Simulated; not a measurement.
# AlN: convergence and level of theory in optics

Aim: to see which settings the spectrum of AlN depends on, and what each costs. The cell comes from an older database entry, whose edges can differ from later determinations, mostly by under a per cent.

Calculated with an electronic-structure code; DFT, PBE, plane-wave PAW, default files, scalar-relativistic, independent-particle optical response without local fields.

Report form: the programs' logs are mostly left out.

The database entry behind the starting cell differs from later determinations by our own check (inner coordinate u about 0.002 short), so it need not match the best structure at ambient conditions.

In doubt: masses and optical values from hybrid runs of this build are listed as unsure, which bears on optical spectra.

**1. The starting structure**

The structure is hexagonal, space group P6_3mc (No. 186). The conventional cell has a = 3.113 Å, b = 3.113 Å, c = 4.981 Å, α = 90.00°, β = 90.00°, γ = 120.00°. Al has 4 N at 1.89 Å nearest. Nearest to N lie 4 Al at 1.89 Å. Farther neighbours and most contacts between anions are not listed.

**2. Spectrum**

With the density converged, the vertical transitions are summed over the zone.

input.yaml reads:

```yaml
crystal:
  lattice:
    - [3.113, 0.0, 0.0]
    - [-1.5565, 2.695937082, 0.0]
    - [0.0, 0.0, 4.981]
  atoms:
    - { symbol: Al, position: [0.6666666667, 0.3333333333, 0.5] }
    - { symbol: Al, position: [0.3333333333, 0.6666666667, 0.0] }
    - { symbol: "N", position: [0.6666666667, 0.3333333333, 0.88] }
    - { symbol: "N", position: [0.3333333333, 0.6666666667, 0.38] }
kpoints:
  mp_grid: { grid: [8, 8, 5] }
scf:
  occupations: { method: fixed }
hamiltonian:
  xc: pbe
  pseudopotentials: { kind: paw }
output:
  optics:
    e_range: [0, 20]
    de: 0.05
    sigma: 0.1
    nscf_kmesh: { grid: [12, 12, 6] }
    bands: { spectra_wanted_up_to: 20 }
```

On the command line:

```sh
$ dft run input.yaml --threads 4 --pin off --max-ram 8192MiB --backend cpu --events-out ev --progress --plain --runs-dir out
```

Elapsed: 14 s, on 4 threads of Arm Neoverse V1, shared host; peak memory 0.68 GiB; 53 s of CPU time.

Read-outs, printed or worked out from the files:

```
electronic dielectric constant ε∞, mean over x, y and z (by symmetry where fewer were run) : 4.651
absorption onset, first axis (α over 10⁴ cm⁻¹, or the direct gap if that lies higher)      : 4.380 eV
main peak of Im epsilon, first axis                                                        : 7.959 eV
least direct gap on the mesh                                                               : 4.213 eV
bands summed                                                                               : 31
spectra valid up to                                                                        : 30.30 eV
program's estimate of the k-sum error in Im epsilon                                        : 0.12 %
electrons in the f-sum                                                                     : 12.42
```

The Im ε has structure finer than the step of the table below, so its rows give means over 0.5 eV, whole bins alone (the curve runs from 0 to 20 eV). Peaks (eV: height): E ∥ x or y 7.95: 10.0, 10.80: 7.49, 11.80: 6.00; E ∥ z 6.70: 10.2, 7.50: 10.1, 9.90: 7.65, 10.60: 6.32, 11.80: 7.90.

Im ε against photon energy; means over each step:

```tsv
photon energy (eV)	E ∥ x or y	E ∥ z
3.5	0	0
4.0	4.3e-4	0.0241
4.5	0.326	0.537
5.0	0.800	0.894
5.5	1.04	1.14
6.0	2.08	3.27
6.5	4.51	8.66
7.0	6.73	9.27
7.5	8.52	9.08
8.0	9.20	5.14
8.5	6.40	3.63
9.0	5.77	4.03
9.5	4.04	6.34
10.0	4.55	6.42
10.5	5.29	5.43
11.0	5.90	4.17
11.5	4.85	4.99
12.0	5.52	6.38
12.5	5.41	4.85
13.0	4.70	4.25
13.5	3.52	2.98
14.0	2.95	2.48
14.5	2.43	2.30
15.0	1.74	1.97
15.5	1.39	1.49
16.0	1.19	1.19
16.5	1.03	0.993
17.0	0.945	0.932
17.5	0.612	0.648
18.0	0.460	0.440
18.5	0.440	0.396
19.0	0.411	0.433
19.5	0.371	0.422
```

**3. Base functional on a coarse mesh, 8×8×5**

To tell the functional's effect from that of the sum over k, the base functional is repeated as a sum at the points of a coarse mesh.

input.yaml, the sections that differ from step 2:

```yaml
kpoints:
  mp_grid: { grid: [6, 6, 4] }
scf:
  occupations: { method: fixed }
  n_extra_bands: 16
output:
  optics:
    e_range: [0, 15]
    de: 0.05
    sigma: 0.2
    nscf_kmesh: { grid: [8, 8, 5] }
    kdotp_interpolation: "off"
    bands: scf
# crystal, hamiltonian: as in step 2
```

Wall time 1.7 s (4 threads); peak memory 0.29 GiB.

Read-outs, printed or worked out from the files:

| Property | Result |
| --- | --- |
| electronic dielectric constant ε∞, mean over x, y and z (by symmetry where fewer were run) | 4.587 |
| bands summed | 24 |
| spectra valid up to | 20.50 eV |
| electrons in the f-sum | 11.42 |

The sum runs over mesh points 0.29 Å⁻¹ apart with no interpolation, so peaks are partly noise of the mesh and static values carry its error.

The runs together, line E ∥ x or y. Table of Im ε, E ∥ x or y by photon energy; read off at these points:

```tsv
photon energy (eV)	base run	base functional on a coarse mesh, 8×8×5
3.0	0	0
4.0	0	0.0129
5.0	0.806	0.708
6.0	1.99	1.97
7.0	6.62	7.25
7.6	9.00	10.6
8.0	9.92	8.75
9.0	5.81	6.90
10.0	4.80	5.47
10.8	7.49	5.72
11.0	5.86	5.11
11.8	6.00	6.49
12.0	5.29	5.48
13.0	5.00	4.62
14.0	2.93	2.73
15.0	1.72	2.18
16.0	1.19	-
17.0	1.03	-
18.0	0.454	-
19.0	0.410	-
20.0	0.315	-
```

ε∞ goes from 4.65 to 4.59 and the least direct gap stays at 4.21 eV, in 12 % of the base run's time. The lines are 0.2 eV wide here and 0.1 eV there, which moves peaks by itself. This run lacks the estimate for the higher bands; the summed bands alone gave 4.61 in the other.

**4. Hybrid HSE06**

With a share of exact exchange the empty bands move up; the electron-hole attraction is still left out at this level.

This step: DFT, HSE06, plane-wave PAW, default files, scalar-relativistic, independent-particle optical response without local fields.

input.yaml, as its differences from that of step 3:

```diff
@@ -16,3 +16,3 @@
 hamiltonian:
-  xc: pbe
+  xc: hse06
   pseudopotentials: { kind: paw }
@@ -23,4 +23,3 @@
     sigma: 0.2
-    nscf_kmesh: { grid: [8, 8, 5] }
-    kdotp_interpolation: "off"
+    nscf_kmesh: { grid: [9, 9, 5] }
     bands: scf
```

Wall time 8 min (4 threads); peak memory 0.94 GiB.

This step gave:

```
electronic dielectric constant ε∞, mean over x, y and z (by symmetry where fewer were run) : 3.849
least direct gap on the mesh                                                               : 5.580 eV
spectra valid up to                                                                        : 17.12 eV
electrons in the f-sum                                                                     : 12.81
```

The sum runs over mesh points 0.26 Å⁻¹ apart with no interpolation, so peaks are partly noise of the mesh and static values carry its error.

The Im ε, E ∥ x or y has structure finer than the step of the table below, so its rows give means over 0.5 eV, whole bins alone (the curve runs from 0 to 15 eV). Peaks (eV: height): yardstick 7.55: 10.7, 9.10: 7.53, 10.65: 6.60, 11.80: 6.49; hybrid HSE06 8.95: 8.99, 9.55: 7.77, 10.60: 6.80, 12.65: 5.84, 13.45: 5.74.

The runs together, line E ∥ x or y. Im ε, E ∥ x or y against photon energy; means over each step:

```tsv
photon energy (eV)	yardstick	hybrid HSE06
3.5	0	0
4.0	0.0686	0
4.5	0.360	0
5.0	0.776	3.1e-5
5.5	0.989	0.111
6.0	2.20	0.170
6.5	4.54	0.795
7.0	6.57	1.07
7.5	9.48	1.72
8.0	8.18	4.07
8.5	5.93	5.34
9.0	6.35	7.85
9.5	3.90	7.15
10.0	4.92	6.05
10.5	5.68	5.77
11.0	5.08	3.93
11.5	5.11	3.96
12.0	5.53	4.62
12.5	5.39	5.13
13.0	4.61	4.56
13.5	3.65	5.48
14.0	2.85	5.17
14.5	2.22	4.53
```

Against “base functional on a coarse mesh, 8×8×5”: ε∞ goes from 4.59 to 3.85 and the least direct gap goes from 4.21 to 5.58 eV, at 282 times that run's time.

**5. Functional r2SCAN**

r2SCAN is a meta-GGA; through the kinetic-energy density it tends to open gaps somewhat over a GGA.

This step: DFT, r2SCAN, plane-wave PAW, default files, scalar-relativistic, independent-particle optical response without local fields.

input.yaml, as its differences from that of step 4:

```diff
@@ -11,8 +11,7 @@
 kpoints:
-  mp_grid: { grid: [6, 6, 4] }
+  mp_grid: { grid: [8, 8, 5] }
 scf:
   occupations: { method: fixed }
-  n_extra_bands: 16
 hamiltonian:
-  xc: hse06
+  xc: r2scan
   pseudopotentials: { kind: paw }
@@ -20,6 +19,6 @@
   optics:
-    e_range: [0, 15]
+    e_range: [0, 20]
     de: 0.05
-    sigma: 0.2
-    nscf_kmesh: { grid: [9, 9, 5] }
-    bands: scf
+    sigma: 0.1
+    nscf_kmesh: { grid: [12, 12, 6] }
+    bands: { spectra_wanted_up_to: 20 }
```

Elapsed: 20 s, on 4 threads; peak memory 0.8 GiB.

Read-outs, printed or worked out from the files:

```
electronic dielectric constant ε∞, mean over x, y and z (by symmetry where fewer were run) : 4.195
absorption onset, first axis (α over 10⁴ cm⁻¹, or the direct gap if that lies higher)      : 5.035 eV
main peak of Im epsilon, first axis                                                        : 8.743 eV
least direct gap on the mesh                                                               : 4.859 eV
bands summed                                                                               : 31
spectra valid up to                                                                        : 31.84 eV
electrons in the f-sum                                                                     : 13.11
```

The Im ε, E ∥ x or y has structure finer than the step of the table below, so its rows give means over 0.5 eV, whole bins alone (the curve runs from 0 to 20 eV). Peaks (eV: height): base run 7.95: 10.0, 10.80: 7.49, 11.80: 6.00; functional r2SCAN 8.75: 8.87, 11.70: 7.00, 12.65: 5.58.

The runs together, line E ∥ x or y. Table of Im ε, E ∥ x or y by photon energy; means over each step:

```tsv
photon energy (eV)	base run	functional r2SCAN
4.0	4.3e-4	0
4.5	0.326	0
5.0	0.800	0.127
5.5	1.04	0.610
6.0	2.08	0.852
6.5	4.51	1.24
7.0	6.73	3.16
7.5	8.52	5.26
8.0	9.20	6.99
8.5	6.40	8.01
9.0	5.77	7.38
9.5	4.04	5.40
10.0	4.55	4.69
10.5	5.29	3.54
11.0	5.90	4.44
11.5	4.85	5.73
12.0	5.52	4.86
12.5	5.41	4.94
13.0	4.70	5.12
13.5	3.52	4.80
14.0	2.95	4.35
14.5	2.43	3.32
15.0	1.74	2.90
15.5	1.39	2.37
16.0	1.19	1.70
16.5	1.03	1.36
17.0	0.945	1.17
17.5	0.612	1.03
18.0	0.460	0.937
18.5	0.440	0.681
19.0	0.411	0.477
19.5	0.371	0.441
```

ε∞ goes from 4.65 to 4.19, the least direct gap goes from 4.21 to 4.86 eV, the onset goes from 4.38 to 5.04 eV and the main peak goes from 7.96 to 8.74 eV, at 1.5 times the base run's time.

**6. Functional LDA**

The cell stays as it is, so only the potential changes with the functional.

This step: DFT, LDA, plane-wave PAW, default files, scalar-relativistic, independent-particle optical response without local fields.

input.yaml, as its differences from that of step 5:

```diff
@@ -15,3 +15,3 @@
 hamiltonian:
-  xc: r2scan
+  xc: lda
   pseudopotentials: { kind: paw }
```

It took 20 s on 4 threads; peak memory 0.69 GiB.

Read-outs, printed or worked out from the files:

* electronic dielectric constant ε∞, mean over x, y and z (by symmetry where fewer were run): 4.730
* absorption onset, first axis (α over 10⁴ cm⁻¹, or the direct gap if that lies higher): 4.406 eV
* main peak of Im epsilon, first axis: 7.831 eV
* least direct gap on the mesh: 4.239 eV
* spectra valid up to: 30.11 eV
* program's estimate of the k-sum error in Im epsilon: 0.03 %
* electrons in the f-sum: 12.36

The Im ε, E ∥ x or y has structure finer than the step of the table below, so its rows give means over 0.5 eV, whole bins alone (the curve runs from 0 to 20 eV). Peaks (eV: height): base run 7.95: 10.0, 10.80: 7.49, 11.80: 6.00; functional LDA 7.85: 10.5, 10.65: 7.53, 11.60: 6.12.

The runs together, line E ∥ x or y. Im ε, E ∥ x or y against photon energy; means over each step:

```tsv
photon energy (eV)	base run	functional LDA
4.0	4.3e-4	1.8e-4
4.5	0.326	0.299
5.0	0.800	0.798
5.5	1.04	1.05
6.0	2.08	2.54
6.5	4.51	4.93
7.0	6.73	7.34
7.5	8.52	9.12
8.0	9.20	9.17
8.5	6.40	6.17
9.0	5.77	5.71
9.5	4.04	4.01
10.0	4.55	4.90
10.5	5.29	6.09
11.0	5.90	5.07
11.5	4.85	5.53
12.0	5.52	5.68
12.5	5.41	5.25
13.0	4.70	4.34
13.5	3.52	3.21
14.0	2.95	2.87
14.5	2.43	2.18
15.0	1.74	1.61
15.5	1.39	1.32
16.0	1.19	1.12
16.5	1.03	1.00
17.0	0.945	0.859
17.5	0.612	0.521
18.0	0.460	0.452
18.5	0.440	0.430
19.0	0.411	0.399
19.5	0.371	0.349
```

ε∞ goes from 4.65 to 4.73, the least direct gap goes from 4.21 to 4.24 eV, the onset goes from 4.38 to 4.41 eV and the main peak goes from 7.96 to 7.83 eV, at 1.4 times the base run's time.

**7. Functional PBEsol**

Against step 2, at the same geometry, the functional changes.

This step: DFT, PBEsol, plane-wave PAW, default files, scalar-relativistic, independent-particle optical response without local fields.

input.yaml, as its differences from that of step 6:

```diff
@@ -15,3 +15,3 @@
 hamiltonian:
-  xc: lda
+  xc: pbesol
   pseudopotentials: { kind: paw }
```

Total energies of two functionals don't compare.

Elapsed: 14 s, on 4 threads; peak memory 0.68 GiB.

Numbers from this step:

- electronic dielectric constant ε∞, mean over x, y and z (by symmetry where fewer were run): 4.753
- absorption onset, first axis (α over 10⁴ cm⁻¹, or the direct gap if that lies higher): 4.303 eV
- main peak of Im epsilon, first axis: 7.844 eV
- least direct gap on the mesh: 4.133 eV
- spectra valid up to: 30.19 eV
- program's estimate of the k-sum error in Im epsilon: 0.12 %
- electrons in the f-sum: 12.42

The Im ε, E ∥ x or y has structure finer than the step of the table below, so its rows give means over 0.5 eV, whole bins alone (the curve runs from 0 to 20 eV). Peaks (eV: height): base run 7.95: 10.0, 10.80: 7.49, 11.80: 6.00; functional PBEsol 7.85: 10.3, 10.70: 7.53, 11.65: 6.07.

The runs together, line E ∥ x or y. Table of Im ε, E ∥ x or y by photon energy; means over each step:

```tsv
photon energy (eV)	base run	functional PBEsol
3.5	0	0
4.0	4.3e-4	0.00391
4.5	0.326	0.438
5.0	0.800	0.858
5.5	1.04	1.10
6.0	2.08	2.69
6.5	4.51	5.06
7.0	6.73	7.42
7.5	8.52	9.00
8.0	9.20	9.06
8.5	6.40	6.13
9.0	5.77	5.64
9.5	4.04	3.93
10.0	4.55	4.81
10.5	5.29	5.84
11.0	5.90	5.26
11.5	4.85	5.26
12.0	5.52	5.55
12.5	5.41	5.25
13.0	4.70	4.54
13.5	3.52	3.31
14.0	2.95	2.95
14.5	2.43	2.29
15.0	1.74	1.66
15.5	1.39	1.34
16.0	1.19	1.15
16.5	1.03	1.02
17.0	0.945	0.919
17.5	0.612	0.564
18.0	0.460	0.453
18.5	0.440	0.433
19.0	0.411	0.402
19.5	0.371	0.358
```

ε∞ goes from 4.65 to 4.75, the least direct gap goes from 4.21 to 4.13 eV, the onset goes from 4.38 to 4.30 eV and the main peak goes from 7.96 to 7.84 eV, at about the same cost.

**8. The ladder**

Times are for 4 threads of Arm Neoverse V1, shared host. The runs compared:

```tsv
no.	run	electronic dielectric constant ε∞, mean over x, y and z (by symmetry where fewer were run)	least direct gap on the mesh (eV)	time	memory (GiB)
1	spectrum	4.651	4.213	14 s	0.68
2	base functional on a coarse mesh, 8×8×5 (k not converged)	4.587	4.213	1.7 s	0.29
3	hybrid HSE06 (k not converged)	3.849	5.580	8 min	0.94
4	functional r2SCAN	4.195	4.859	20 s	0.80
5	functional LDA	4.730	4.239	20 s	0.69
6	functional PBEsol	4.753	4.133	14 s	0.68
```

**9. Results**

```yaml
electronic_dielectric_constant_eps_infinity_mean_over_x_y_and_z_by_symmetry_where_fewer_were_run_independent_particles: 4.65
absorption_onset_first_axis_alpha_over_1e4_cm_minus1_or_the_direct_gap_if_that_lies_higher: 4.38 eV
main_peak_of_im_epsilon_first_axis: 7.96 eV
```

**Reading.** ε∞ moves most in “hybrid HSE06, against base functional on a coarse mesh, 8×8×5” (-16 %), “functional r2SCAN” (-10 %) and “functional PBEsol” (+2 %). The absorption coefficient passes 10⁴ cm⁻¹ at 4.38 eV, in the ultraviolet, so the visible is passed. Across the runs of step 8 the electronic dielectric constant ε∞, mean over x, y and z (by symmetry where fewer were run) runs from 3.85 (hybrid HSE06 (k not converged)) to 4.75 (functional PBEsol), while the wall time spans a factor of 282. Excitons and phonon-assisted transitions are missing, and so are local fields; PBE gaps are as a rule too small, which pulls the onset down and ε∞ up. In the base run ε includes the program's bounded estimate of what the bands above those summed add.

[Logs are printed without paths, hosts, clocks, repeated set-up lines and the standing remarks that a program may print on its own settings, such as how far it seeks lower states.]

[Hosts, paths, dates, database ids (printed as entryN), source tags and the programs' standing remarks are cut or masked in the printed files.]
